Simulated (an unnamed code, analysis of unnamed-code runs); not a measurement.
Entries from a set of simulations; values are calculated unless marked as measured. Some values are withheld and marked by numbers in brackets.

## AlN (P6_3mc):N_i (−3), local modes and isotope shifts

The cell holds 73 atoms: 36 Al and 37 N. Cell: a = 9.389 Å, b = 9.389 Å, c = 10.035 Å, α = 90.0°, β = 90.0°, γ = 120.0°. It derives from AlN (space group P6_3mc). Nearest the centre at fractional (0.667, 0.667, 0.345): N73 at 0.16 Å, Al41 at 1.85 Å, Al65 at 1.85 Å, Al33 at 1.86 Å, Al66 at 2.17 Å, Al34 at 2.17 Å, Al58 at 2.17 Å, N43 at 2.36 Å. The cell carries charge −3.

* method: plane-wave PAW DFT, PBE; finite-displacement force constants among the atoms nearest to a defect, the others at rest; PAW set soft_1
* program: unnamed code
* settings: cutoff 420 eV, 1×1×1 k-mesh, smearing width 0.01 eV, host energy dense -462.13 eV/atom, host miss at planned k 0.0460777 eV/atom, planned k 1x1x1 Gamma-centred, sites displaced 7, PAW set soft 1, cell from the host's, relaxed in a run of its own
* cost: 1 run, 3.1 min in all on 4 threads of Arm Neoverse V1, shared host (the runs of this entry)
* notes: The cell carries charge −3 in a uniform background. One k-point samples the zone, so gaps and level spacings can miss the band edges. Limits: harmonic modes at zero temperature, the far atoms held, one cell of 73 atoms sampled at the zone centre, and PBE’s own bond lengths, which move frequencies by a few per cent.
* atoms displaced: 7
* highest modes: [1]
* highest mode lies on: N73, share 0.91

Q: Give the missing entries.

[1] highest modes (N_i (6-fold void)): 706 (2 modes), 620, 515, 508 (2 modes) cm⁻¹. The highest mode among the displaced atoms lies at 706 cm⁻¹, with a share of 0.91 on N73.

[Hosts, paths, dates, database ids (printed as entryN), source tags and the programs' standing remarks are cut or masked in the printed files.]
